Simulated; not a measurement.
## Li5SbO5 (C2/m): V_O (site 2), q = +1

One charge state (+1) of a vacancy in Li5SbO5 (C2/m), run in a cell of 88 host atoms with 1 O taken out.

Program: an electronic-structure code. Level of theory: plane-wave PAW DFT, PBEsol; relaxation and single points of a defect supercell at fixed charge in a uniform background. Results are calculated unless marked as measured.

### 1. The structure

The cell holds 87 atoms: 40 Li, 8 Sb and 39 O. Its edges and angles: a = 10.478 Å, b = 10.478 Å, c = 11.601 Å, α = 107.4°, β = 107.4°, γ = 45.2°. It derives from Li5SbO5 (space group C2/m). Nearest the centre at fractional (0.421, 0.421, 0.341): Li5 at 1.96 Å, Sb82 at 1.98 Å, Li3 at 2.07 Å, Li44 at 2.07 Å, Li22 at 2.07 Å, Li67 at 2.12 Å, O72 at 2.77 Å, O21 at 2.82 Å. The cell carries charge +1.

The host's dielectric constants go in as inputs: (3.28, 3.42, 3.24) for the electrons alone, principal values (10.17, 11.71, 14.19) with the ions, from a response run on this crystal (DFPT, PBEsol) at that run's own cell.

The cell's shortest repeat is 8.1 Å.

The total moment is held at 1 μB.

### 2. Geometry, PBEsol

Random displacements of about 0.05 Å break the site symmetry at the start, so that the relaxation can reach a distorted minimum if there is one. Forces are taken at one point at (¼, ¼, ¼). The cell holds 1 electron fewer than the neutral one, with a uniform background that keeps it neutral on the whole. The electron count is odd, so at least one spin is unpaired; this run locks the moment at 1 μB.

qp1_M1.relax/input.yaml reads:

```yaml
crystal:
  lattice:
    - [9.67252098, -4.02857631, -0.00426999]
    - [9.67252098, 4.02857631, -0.00426999]
    - [-3.76185093, 0.0, 10.97365032]
  atoms:
    - { symbol: Li, position: [0.14416166, 0.14416166, 0.32854629] }
    - { symbol: Li, position: [0.0, 0.0, 0.25] }
    - { symbol: Li, position: [0.34427385, 0.34427385, 0.43001391] }
    - { symbol: Li, position: [0.15572615, 0.15572615, 0.06998609] }
    - { symbol: Li, position: [0.35583834, 0.35583834, 0.17145371] }
    - { symbol: Sb, position: [0.0, 0.0, 0.0] }
    - { symbol: O, position: [0.07251339, 0.07251339, 0.41288109] }
    - { symbol: O, position: [0.25, 0.25, 0.0] }
    - { symbol: O, position: [0.07895528, 0.07895528, 0.15926924] }
    - { symbol: O, position: [0.42748661, 0.42748661, 0.08711891] }
    - { symbol: Li, position: [0.14416166, 0.14416166, 0.82854629] }
    - { symbol: Li, position: [0.0, 0.0, 0.75] }
    - { symbol: Li, position: [0.34427385, 0.34427385, 0.93001391] }
    - { symbol: Li, position: [0.15572615, 0.15572615, 0.56998609] }
    - { symbol: Li, position: [0.35583834, 0.35583834, 0.67145371] }
    - { symbol: Sb, position: [0.0, 0.0, 0.5] }
    - { symbol: O, position: [0.07251339, 0.07251339, 0.91288109] }
    - { symbol: O, position: [0.25, 0.25, 0.5] }
    - { symbol: O, position: [0.42104472, 0.42104472, 0.84073076] }
    - { symbol: O, position: [0.07895528, 0.07895528, 0.65926924] }
    - { symbol: O, position: [0.42748661, 0.42748661, 0.58711891] }
    - { symbol: Li, position: [0.14416166, 0.64416166, 0.32854629] }
    - { symbol: Li, position: [0.0, 0.5, 0.25] }
    - { symbol: Li, position: [0.34427385, 0.84427385, 0.43001391] }
    - { symbol: Li, position: [0.15572615, 0.65572615, 0.06998609] }
    - { symbol: Li, position: [0.35583834, 0.85583834, 0.17145371] }
    - { symbol: Sb, position: [0.0, 0.5, 0.0] }
    - { symbol: O, position: [0.07251339, 0.57251339, 0.41288109] }
    - { symbol: O, position: [0.25, 0.75, 0.0] }
    - { symbol: O, position: [0.42104472, 0.92104472, 0.34073076] }
    - { symbol: O, position: [0.07895528, 0.57895528, 0.15926924] }
    - { symbol: O, position: [0.42748661, 0.92748661, 0.08711891] }
    - { symbol: Li, position: [0.14416166, 0.64416166, 0.82854629] }
    - { symbol: Li, position: [0.0, 0.5, 0.75] }
    - { symbol: Li, position: [0.34427385, 0.84427385, 0.93001391] }
    - { symbol: Li, position: [0.15572615, 0.65572615, 0.56998609] }
    - { symbol: Li, position: [0.35583834, 0.85583834, 0.67145371] }
    - { symbol: Sb, position: [0.0, 0.5, 0.5] }
    - { symbol: O, position: [0.07251339, 0.57251339, 0.91288109] }
    - { symbol: O, position: [0.25, 0.75, 0.5] }
    - { symbol: O, position: [0.42104472, 0.92104472, 0.84073076] }
    - { symbol: O, position: [0.07895528, 0.57895528, 0.65926924] }
    - { symbol: O, position: [0.42748661, 0.92748661, 0.58711891] }
    - { symbol: Li, position: [0.64416166, 0.14416166, 0.32854629] }
    - { symbol: Li, position: [0.5, 0.0, 0.25] }
    - { symbol: Li, position: [0.84427385, 0.34427385, 0.43001391] }
    - { symbol: Li, position: [0.65572615, 0.15572615, 0.06998609] }
    - { symbol: Li, position: [0.85583834, 0.35583834, 0.17145371] }
    - { symbol: Sb, position: [0.5, 0.0, 0.0] }
    - { symbol: O, position: [0.57251339, 0.07251339, 0.41288109] }
    - { symbol: O, position: [0.75, 0.25, 0.0] }
    - { symbol: O, position: [0.92104472, 0.42104472, 0.34073076] }
    - { symbol: O, position: [0.57895528, 0.07895528, 0.15926924] }
    - { symbol: O, position: [0.92748661, 0.42748661, 0.08711891] }
    - { symbol: Li, position: [0.64416166, 0.14416166, 0.82854629] }
    - { symbol: Li, position: [0.5, 0.0, 0.75] }
    - { symbol: Li, position: [0.84427385, 0.34427385, 0.93001391] }
    - { symbol: Li, position: [0.65572615, 0.15572615, 0.56998609] }
    - { symbol: Li, position: [0.85583834, 0.35583834, 0.67145371] }
    - { symbol: Sb, position: [0.5, 0.0, 0.5] }
    - { symbol: O, position: [0.57251339, 0.07251339, 0.91288109] }
    - { symbol: O, position: [0.75, 0.25, 0.5] }
    - { symbol: O, position: [0.92104472, 0.42104472, 0.84073076] }
    - { symbol: O, position: [0.57895528, 0.07895528, 0.65926924] }
    - { symbol: O, position: [0.92748661, 0.42748661, 0.58711891] }
    - { symbol: Li, position: [0.64416166, 0.64416166, 0.32854629] }
    - { symbol: Li, position: [0.5, 0.5, 0.25] }
    - { symbol: Li, position: [0.84427385, 0.84427385, 0.43001391] }
    - { symbol: Li, position: [0.65572615, 0.65572615, 0.06998609] }
    - { symbol: Li, position: [0.85583834, 0.85583834, 0.17145371] }
    - { symbol: Sb, position: [0.5, 0.5, 0.0] }
    - { symbol: O, position: [0.57251339, 0.57251339, 0.41288109] }
    - { symbol: O, position: [0.75, 0.75, 0.0] }
    - { symbol: O, position: [0.92104472, 0.92104472, 0.34073076] }
    - { symbol: O, position: [0.57895528, 0.57895528, 0.15926924] }
    - { symbol: O, position: [0.92748661, 0.92748661, 0.08711891] }
    - { symbol: Li, position: [0.64416166, 0.64416166, 0.82854629] }
    - { symbol: Li, position: [0.5, 0.5, 0.75] }
    - { symbol: Li, position: [0.84427385, 0.84427385, 0.93001391] }
    - { symbol: Li, position: [0.65572615, 0.65572615, 0.56998609] }
    - { symbol: Li, position: [0.85583834, 0.85583834, 0.67145371] }
    - { symbol: Sb, position: [0.5, 0.5, 0.5] }
    - { symbol: O, position: [0.57251339, 0.57251339, 0.91288109] }
    - { symbol: O, position: [0.75, 0.75, 0.5] }
    - { symbol: O, position: [0.92104472, 0.92104472, 0.84073076] }
    - { symbol: O, position: [0.57895528, 0.57895528, 0.65926924] }
    - { symbol: O, position: [0.92748661, 0.92748661, 0.58711891] }
  host:
    repeats: [2, 2, 2]
    atoms:
      - { symbol: Li, position: [0.28832333, 0.28832333, 0.65709259] }
      - { symbol: Li, position: [0.0, 0.0, 0.5] }
      # ... 9 more atoms of the perfect host
total_charge: 1
basis:
  ecutwfc: 420
  xc_grid: 2
hamiltonian:
  xc: pbesol
kpoints:
  mp_grid: { grid: [1, 1, 1], shift: [0.25, 0.25, 0.25] }
magnetization:
  spin_polarized: true
  initial_magnetization: 1
  spin_locking: { lock_magnetization: hard }
scf:
  occupations: { method: fixed }
  max_iter: 80
output:
  forces: true
  charged_corrections:
    epsilon: [3.28, 3.42, 3.24]
    static_epsilon: [[14.06, 0.0, 0.71], [0.0, 11.71, 0.0], [0.71, 0.0, 10.3]]
    defect_position: [0.421045, 0.421045, 0.340731]
relax:
  f_tol: 0.02
  max_steps: 80
  random_displacement: { amplitude: 0.05, seed: 5952 }
checkpoint:
  write: "../qp1_M1.relax.run"
  compress: false
  write_wavefunctions: true
  write_every: 100000
```

Run with:

```bash
$ dft run input.yaml --threads 4 --pin off --max-ram 7536MiB --backend cpu --events-out ev --progress --plain --runs-dir out
```

Numbers of over 12 decimals in the logs are rounded to 6 here.

Output:

```text
[... repeated set-up lines and file paths are left out, and long positions are rounded to six places ...]
Engine: dft, x86_64-unknown-linux-gnu
Pseudopotentials: kind: paw
Pseudopotential: Li, paw, valence charge 3, recommended cutoff 420 eV (normal), Li.paw
Pseudopotential: Sb, paw, valence charge 15, recommended cutoff 420 eV (normal), Sb.paw
Pseudopotential: O, paw, valence charge 6, recommended cutoff 420 eV (normal), O.paw
Functional definition: PBEsol
  exchange = pbesol_x
  correlation = pbesol_c
Crystal: 87 atoms, lattice volume = 855.080 Å³
Basis set: ecut = 420 eV, 16739 PW (Γ), exchange–correlation on 144×144×160 points (8 copies of the dense FFT grid, shifted against one another)
Bands: 324, of which v1, the nominal top of the filled ones, is band 237 counted from 1 (236 counted from 0)
Symmetry: 1 space group operations
k-points: 1
Non-local potential: Li, projectors of the file, l = 0: 3, l = 1: 2, l = 2: 1
Non-local potential: Sb, projectors of the file, l = 0: 2, l = 1: 2, l = 2: 2, l = 3: 2
Non-local potential: O, projectors of the file, l = 0: 2, l = 1: 2, l = 2: 1
PAW form: soft (Blöchl's): semilocal exchange-correlation on the pseudo side does not see the compensation charge
PAW frozen core: Sb, regenerated for the run's functional, and the local potential with it (the file was generated under x = pbe(κ = 0.804, μ = 0.219515), c = pbe(β = 0.066725))
PAW frozen core: O, regenerated for the run's functional, and the local potential with it (the file was generated under x = pbe(κ = 0.804, μ = 0.219515), c = pbe(β = 0.066725))
PAW one-centre angular grid: Li, 110 points (default); XC on 64 Gauss nodes
PAW one-centre angular grid: Sb, 590 points (default); XC on 64 Gauss nodes
PAW one-centre angular grid: O, 110 points (default); XC on 64 Gauss nodes
Initial density: superposition of atomic densities (chi_scale 0.1, normalization cell, long waves kept (reshape's long-wave potential 0.35 eV rms))
Starting moments: Σ|m| = 1 μB on 87 of 87 sites
Initial wavefunctions: pseudopotential atomic-orbital guess
Functional: x = pbesol(κ = 0.804, μ = 0.123457), c = pbesol(β = 0.046)
SCF iter   1: F=—  HF=-81344.126269 eV  |F-HF|=—  |Δ(HF+E_count)|=         —  Δρ=3.98e-2 (↑3.82e-2 ↓3.98e-2)  dr2=5.53e1  dr2_m=1.02e-1  M=1.000 μB ∫|m|=1.028 μB  β_m=0.30  ethr=3.10e-3  ⟨swp⟩=4.0  Hψ=2054  notcnv=0  defer=168
preconditioner: auto → Resta (q_TF=auto, 2.472 Å⁻¹)  ε∞=3.1  [insulator: Δε(μ)=0.779 eV  Ē_g=15.484 eV  n_scr=210 (ndim 8)  ℏωp=22.5 eV  f_vac=0.000  ε∞_Penn≈3.1]
spin=Collinear: Resta preconditioning applied to the charge; magnetization (m = ρ↑ − ρ↓) channel mixes plain (no charge-response kernel on spin).
SCF iter   2: F=—  HF=-81333.439836 eV  |F-HF|=—  |Δ(HF+E_count)|=    1.07e1  Δρ=2.60e-2 (↑2.49e-2 ↓2.60e-2)  dr2=2.10e1  dr2_m=5.72e-2  M=1.000 μB ∫|m|=1.031 μB  β_m=0.50  ethr=3.10e-3  ⟨swp⟩=2.0  Hψ=845  notcnv=0  defer=165
SCF iter   3: F=—  HF=-81327.699987 eV  |F-HF|=—  |Δ(HF+E_count)|=    5.74e0  Δρ=8.83e-3 (↑8.46e-3 ↓8.83e-3)  dr2=3.09e0  dr2_m=6.90e-3  M=1.000 μB ∫|m|=1.055 μB  β_m=0.54  ethr=3.10e-3  ⟨swp⟩=2.0  Hψ=1064  notcnv=0  defer=168
SCF iter   4: F=—  HF=-81327.184419 eV  |F-HF|=—  |Δ(HF+E_count)|=   5.16e-1  Δρ=3.32e-3 (↑2.88e-3 ↓3.32e-3)  dr2=4.40e-1  dr2_m=2.67e-3  M=1.000 μB ∫|m|=1.073 μB  β_m=0.59  ethr=6.52e-4  ⟨swp⟩=2.0  Hψ=792  notcnv=0  defer=170
SCF iter   5: F=—  HF=-81327.184377 eV  |F-HF|=—  |Δ(HF+E_count)|=   4.24e-5  Δρ=1.49e-3 (↑1.49e-3 ↓1.45e-3)  dr2=1.05e-1  dr2_m=6.18e-5  M=1.000 μB ∫|m|=1.077 μB  β_m=0.69  ethr=9.31e-5  ⟨swp⟩=2.0  Hψ=977  notcnv=0  defer=171
SCF iter   6: F=—  HF=-81327.217201 eV  |F-HF|=—  |Δ(HF+E_count)|=   3.28e-2  Δρ=9.41e-4 (↑8.39e-4 ↓9.41e-4)  dr2=2.60e-2  dr2_m=9.86e-5  M=1.000 μB ∫|m|=1.081 μB  β_m=0.62  ethr=2.23e-5  ⟨swp⟩=2.5  Hψ=800  notcnv=0  defer=171
SCF iter   7: F=—  HF=-81327.219239 eV  |F-HF|=—  |Δ(HF+E_count)|=   2.04e-3  Δρ=3.21e-4 (↑2.97e-4 ↓3.21e-4)  dr2=3.61e-3  dr2_m=1.53e-5  M=1.000 μB ∫|m|=1.081 μB  β_m=0.72  ethr=5.49e-6  ⟨swp⟩=2.5  Hψ=796  notcnv=0  defer=171
SCF iter   8: F=—  HF=-81327.222317 eV  |F-HF|=—  |Δ(HF+E_count)|=   3.08e-3  Δρ=9.55e-5 (↑9.55e-5 ↓9.51e-5)  dr2=3.61e-4  dr2_m=9.72e-7  M=1.000 μB ∫|m|=1.080 μB  β_m=0.76  ethr=7.63e-7  ⟨swp⟩=2.0  Hψ=858  notcnv=0  defer=171
SCF iter   9: F=—  HF=-81327.222849 eV  |F-HF|=—  |Δ(HF+E_count)|=   5.32e-4  Δρ=6.45e-5 (↑6.08e-5 ↓6.45e-5)  dr2=1.18e-4  dr2_m=2.76e-7  M=1.000 μB ∫|m|=1.080 μB  β_m=0.68  ethr=7.64e-8  ⟨swp⟩=2.0  Hψ=957  notcnv=0  defer=171
SCF iter  10: F=—  HF=-81327.222869 eV  |F-HF|=—  |Δ(HF+E_count)|=   1.97e-5  Δρ=2.02e-5 (↑1.95e-5 ↓2.02e-5)  dr2=1.17e-5  dr2_m=7.20e-8  M=1.000 μB ∫|m|=1.080 μB  β_m=0.70  ethr=2.49e-8  ⟨swp⟩=2.5  Hψ=782  notcnv=0  defer=171
SCF iter  11: F=-81327.222879 eV  HF=-81327.222878 eV  |F-HF|=1.06e-6  |Δ(HF+E_count)|=   8.92e-6  Δρ=8.08e-6 (↑8.08e-6 ↓8.06e-6)  dr2=2.16e-6  dr2_m=1.38e-8  M=1.000 μB ∫|m|=1.080 μB  ethr=2.11e-9  ⟨swp⟩=3.0  Hψ=1438  notcnv=0
SCF 1 converged in 11 iterations: F = -81327.222879 eV  dr2 = 2.16e-6
  greatest PAW one-centre occupation: 1.000 electrons in one spin orbital (limit 2), on the Li atom at site 34 (counted from 0), in its partial waves of l = 0
relax step   1: F+E_penalty+E_count = -81327.22287875 eV  Δ(F+E_penalty+E_count) = +0.000e0 eV  max|allowed force component| = 2.157e0 eV/Å  Δτ_max = 0.0000 Å  (11 SCF iters, dr2 threshold 1.00e-5 eV, accepted)
[... the SCF cycles and remarks between the steps are left out from here to the last step ...]
relax step   2: F+E_penalty+E_count = -81328.86950493 eV  Δ(F+E_penalty+E_count) = -1.647e0 eV  max|allowed force component| = 6.149e-1 eV/Å  Δτ_max = 0.1993 Å  (7 SCF iters, dr2 threshold 1.00e-4 eV, accepted)
relax step   3: F+E_penalty+E_count = -81329.32938297 eV  Δ(F+E_penalty+E_count) = -4.599e-1 eV  max|allowed force component| = 3.140e-1 eV/Å  Δτ_max = 0.2000 Å  (7 SCF iters, dr2 threshold 2.36e-5 eV, accepted)
relax step   4: F+E_penalty+E_count = -81329.37806021 eV  Δ(F+E_penalty+E_count) = -4.868e-2 eV  max|allowed force component| = 2.381e-1 eV/Å  Δτ_max = 0.2000 Å  (7 SCF iters, dr2 threshold 8.01e-6 eV, accepted)
relax step   5: F+E_penalty+E_count = -81329.40303687 eV  Δ(F+E_penalty+E_count) = -2.498e-2 eV  max|allowed force component| = 7.134e-2 eV/Å  Δτ_max = 0.0486 Å  (6 SCF iters, dr2 threshold 1.48e-5 eV, accepted)
relax step   6: F+E_penalty+E_count = -81329.39391839 eV  Δ(F+E_penalty+E_count) = +9.118e-3 eV  max|allowed force component| = 1.053e-1 eV/Å  Δτ_max = 0.1797 Å  (9 SCF iters, dr2 threshold 4.57e-7 eV, rejected (line search))
relax step   7: F+E_penalty+E_count = -81329.37852705 eV  Δ(F+E_penalty+E_count) = +2.451e-2 eV  max|allowed force component| = 1.926e-1 eV/Å  Δτ_max = 0.0724 Å  (9 SCF iters, rejected (line search))
SCF iter   1: F=—  HF=-81329.416231 eV  |F-HF|=—  |Δ(HF+E_count)|=         —  Δρ=1.29e-3 (↑1.20e-3 ↓1.29e-3)  dr2=3.77e-2  dr2_m=1.77e-4  M=1.000 μB ∫|m|=1.075 μB  β_m=0.30  ethr=5.45e-5  ⟨swp⟩=5.0  Hψ=1123  notcnv=0  defer=171
SCF iter   2: F=—  HF=-81329.411853 eV  |F-HF|=—  |Δ(HF+E_count)|=   4.38e-3  Δρ=8.40e-4 (↑7.71e-4 ↓8.40e-4)  dr2=1.45e-2  dr2_m=8.76e-5  M=1.000 μB ∫|m|=1.075 μB  β_m=0.50  ethr=7.97e-6  ⟨swp⟩=2.0  Hψ=668  notcnv=0  defer=171
SCF iter   3: F=—  HF=-81329.410241 eV  |F-HF|=—  |Δ(HF+E_count)|=   1.61e-3  Δρ=2.76e-4 (↑2.54e-4 ↓2.76e-4)  dr2=2.04e-3  dr2_m=9.16e-6  M=1.000 μB ∫|m|=1.074 μB  β_m=0.54  ethr=3.06e-6  ⟨swp⟩=2.0  Hψ=946  notcnv=0  defer=171
SCF iter   4: F=—  HF=-81329.410027 eV  |F-HF|=—  |Δ(HF+E_count)|=   2.14e-4  Δρ=6.18e-5 (↑5.94e-5 ↓6.18e-5)  dr2=1.37e-4  dr2_m=5.30e-7  M=1.000 μB ∫|m|=1.074 μB  β_m=0.64  ethr=4.32e-7  ⟨swp⟩=2.0  Hψ=947  notcnv=0  defer=168
SCF iter   5: F=—  HF=-81329.410027 eV  |F-HF|=—  |Δ(HF+E_count)|=   1.94e-8  Δρ=3.50e-5 (↑3.46e-5 ↓3.50e-5)  dr2=3.20e-5  dr2_m=6.25e-8  M=1.000 μB ∫|m|=1.074 μB  β_m=0.60  ethr=2.89e-8  ⟨swp⟩=2.0  Hψ=942  notcnv=0  defer=167
SCF iter   6: F=—  HF=-81329.409406 eV  |F-HF|=—  |Δ(HF+E_count)|=   6.22e-4  Δρ=1.18e-5 (↑1.13e-5 ↓1.18e-5)  dr2=3.01e-6  dr2_m=1.52e-8  M=1.000 μB ∫|m|=1.074 μB  β_m=0.73  ethr=6.76e-9  ⟨swp⟩=2.0  Hψ=788  notcnv=0  defer=167
SCF iter   7: F=—  HF=-81329.409408 eV  |F-HF|=—  |Δ(HF+E_count)|=   2.64e-6  Δρ=5.12e-6 (↑5.05e-6 ↓5.12e-6)  dr2=7.50e-7  dr2_m=9.67e-10  M=1.000 μB ∫|m|=1.074 μB  β_m=0.66  ethr=6.36e-10  ⟨swp⟩=2.0  Hψ=952  notcnv=0  defer=167
SCF iter   8: F=-81329.409408 eV  HF=-81329.409408 eV  |F-HF|=3.25e-8  |Δ(HF+E_count)|=   9.33e-8  Δρ=1.60e-6 (↑1.59e-6 ↓1.60e-6)  dr2=7.82e-8  dr2_m=2.54e-10  M=1.000 μB ∫|m|=1.074 μB  ethr=2.11e-11  ⟨swp⟩=2.0  Hψ=1895  notcnv=0
SCF 8 converged in 8 iterations: F = -81329.409408 eV  dr2 = 7.82e-8
relax step   8: F+E_penalty+E_count = -81329.40940832 eV  Δ(F+E_penalty+E_count) = -6.371e-3 eV  max|allowed force component| = 7.586e-3 eV/Å  Δτ_max = 0.0255 Å  (8 SCF iters, accepted)
NSCF: frozen V_eff on 1 k-points
the band table was solved once a step of the walk had ended and its energy, with any forces and stress, was formed, with the checks that follow a solve (3023 applications of the Hamiltonian). They found nothing against the state; [...]
SCF converged after 8 iterations
Stability checked in part: among states of this total moment the steps that led to this state did not find it unstable. No probe was made; neither looks for a lower state of another moment (fixed_total_moment; see scf.lower_state_search)
Magnetization: 1.0000 μB (237.0000 up, 236.0000 down)
Absolute magnetization: 1.0788 μB (∫|ρ↑−ρ↓|, with the PAW one-centre terms)
Spin contamination: 0.0019 ħ² per cell (⟨S²⟩ above its minimum at these occupations)
Per-site moments (μB) at R_I (Å): [(0.000544637, 0.785688), (-6.754244340612685e-5, 0.791912), (0.000998855, 0.805922), [... 84 left out ...]
Free energy (F): -81329.409408 eV
Harris-Foulkes:  -81329.409408 eV  (|F-HF|=3.25e-8)
Internal energy: -81329.409408 eV  (E = F + TS)
E sigma→0 (E₀):  -81329.409408 eV
Fermi energy:    6.395816 (↑ 6.395816, ↓ 4.827071) eV
--- Per-component energies (eV) ---
  E_band       = -5104.612259
  E_kinetic    = 9444.068490
  E_local      = -36221.481128  (includes V_loc(G=0)·N_el)
  E_nonlocal   = 3548.288784
  E_hartree    = 14540.736556
  E_xc         = -4399.482802
  E_vxc        = -5018.028171  (∫ρ·V_xc dr)
  E_paw        = -42799.947144  (= ΣΔE_a)
  E_vpaw       = -5939.026361  (= ΣTr[D̂ρ^β])
  E_aug_tail   = 0.095712  (compensation charges beyond the density's cutoff)
  E_ewald      = -25445.718961
  E_core_change = 4.031085  (= ΣΔE_core)
  E_smearing   = -0.000000  (= −TS)
  E_closure    = -0.000000  (closes the sum)
  E_deformation_potential = 16.365089  (in the stress; not in F)
  Σ components = -81329.409408   (vs F -81329.409408, Δ=0.00e0)
--- Forces (eV/Å), atoms counted from 1 ---
  atom   1  Li     0.00026274    -0.00015128     0.00060600
  atom   2  Li    -0.00441086     0.00001213     0.00158835
  atom   3  Li    -0.00439597    -0.00011253    -0.00108039
  [... 1 atom left out ...]
  atom   5  Li    -0.00178862    -0.00003040    -0.00112724
  [... 15 atoms left out ...]
  atom  21  O     -0.00323577     0.00000513    -0.00446504
  atom  22  Li    -0.00185114    -0.00304768    -0.00359772
  [... 17 atoms left out ...]
  atom  40  O      0.00119508    -0.00104316     0.00221435
  [... 3 atoms left out ...]
  atom  44  Li    -0.00209520     0.00268277    -0.00253091
  [... 17 atoms left out ...]
  atom  62  O      0.00056131     0.00032803     0.00191120
  [... 4 atoms left out ...]
  atom  67  Li    -0.00120784     0.00010928    -0.00230859
  [... 4 atoms left out ...]
  atom  72  O      0.00500728     0.00016471     0.00326977
  [... 9 atoms left out ...]
  atom  82  Sb     0.00438684     0.00078328     0.00758467
  [... 5 atoms left out ...]
  max |Σ_I F_I| component: 1.02e-4 eV/Å
--- Charged-cell corrections in eV (Makov–Payne, q = +1.000 e, ε = [[14.060, 0.000, 0.710], [0.000, 11.710, 0.000], [0.710, 0.000, 10.300]]) ---
  F (periodic)     = -81329.409408  (uncorrected; the corrections below are reported, never added to it)
  E_corr1          = +0.174125  (monopole, q²α_M/2ε̄L, of the cell on which ε is isotropic)
  F Makov-Payne    = -81329.235283  (F + E_corr1; no measured alignment; for a localised charge, not one spread in a band: unchecked)
  no potential alignment in this run, which stands beside a crystal: run the host's input off dft write-host-input, and read the two finished runs by dft place-levels (neither reads a slab, a wire or a sheet, whose cell leaves a vacuum)
--- Band table (eV) ---
  k-point 0 ↑: bands = ["-37.4730", "-37.4384", "-37.4206", "-37.4198", [... 316 left out ...] "17.0376", "17.0405", "17.1417", "17.2216"]
  k-point 0 ↓: bands = ["-37.4734", "-37.4374", "-37.4205", "-37.4197", [... 316 left out ...] "17.0492", "17.0652", "17.1574", "17.2319"]
--- Relaxed structure (8 steps of the walk, 6 accepted, 0 SCFs on fresh bases) ---
  F+E_penalty+E_count = -81329.40940832 eV   max|allowed force component| = 7.586e-3 eV/Å
  atoms:
    - { symbol: Li, position: [0.140704, 0.140901, 0.324352] }
    - { symbol: Li, position: [-0.000817, -0.000733, 0.248462] }
    - { symbol: Li, position: [0.336967, 0.337147, 0.449428] }
    [... 1 atom left out ...]
    - { symbol: Li, position: [0.347757, 0.347982, 0.147320] }
    [... 15 atoms left out ...]
    - { symbol: O, position: [0.425335, 0.425461, 0.591870] }
    - { symbol: Li, position: [0.117741, 0.664045, 0.329433] }
    [... 17 atoms left out ...]
    - { symbol: O, position: [0.240467, 0.742007, 0.482818] }
    [... 3 atoms left out ...]
    - { symbol: Li, position: [0.663861, 0.117946, 0.329410] }
    [... 17 atoms left out ...]
    - { symbol: O, position: [0.741844, 0.240702, 0.482752] }
    [... 4 atoms left out ...]
    - { symbol: Li, position: [0.513978, 0.514276, 0.241313] }
    [... 4 atoms left out ...]
    - { symbol: O, position: [0.569966, 0.570213, 0.406302] }
    [... 9 atoms left out ...]
    - { symbol: Sb, position: [0.498502, 0.498688, 0.501234] }
    [... 5 atoms left out ...]
```

Wall time 4.3 min (4 threads of Intel Xeon Platinum 8259CL at 2.50GHz (Skylake/Cascade Lake), shared host); peak memory 3.3 GiB; 16 min of CPU time.

(Part 1 of 2 ends here.)

[Logs are printed without paths, hosts, clocks, repeated set-up lines and the standing remarks that a program may print on its own settings, such as how far it seeks lower states.]

[Hosts, paths, dates, database ids (printed as entryN), source tags and the programs' standing remarks are cut or masked in the printed files.]

[A defect's name tells the site on which it was built; relaxed atoms can leave that site.]

[For some hosts the program warned that the k-mesh of the response run may be too coarse for force constants and the static dielectric constant; such warnings are not shown here.]
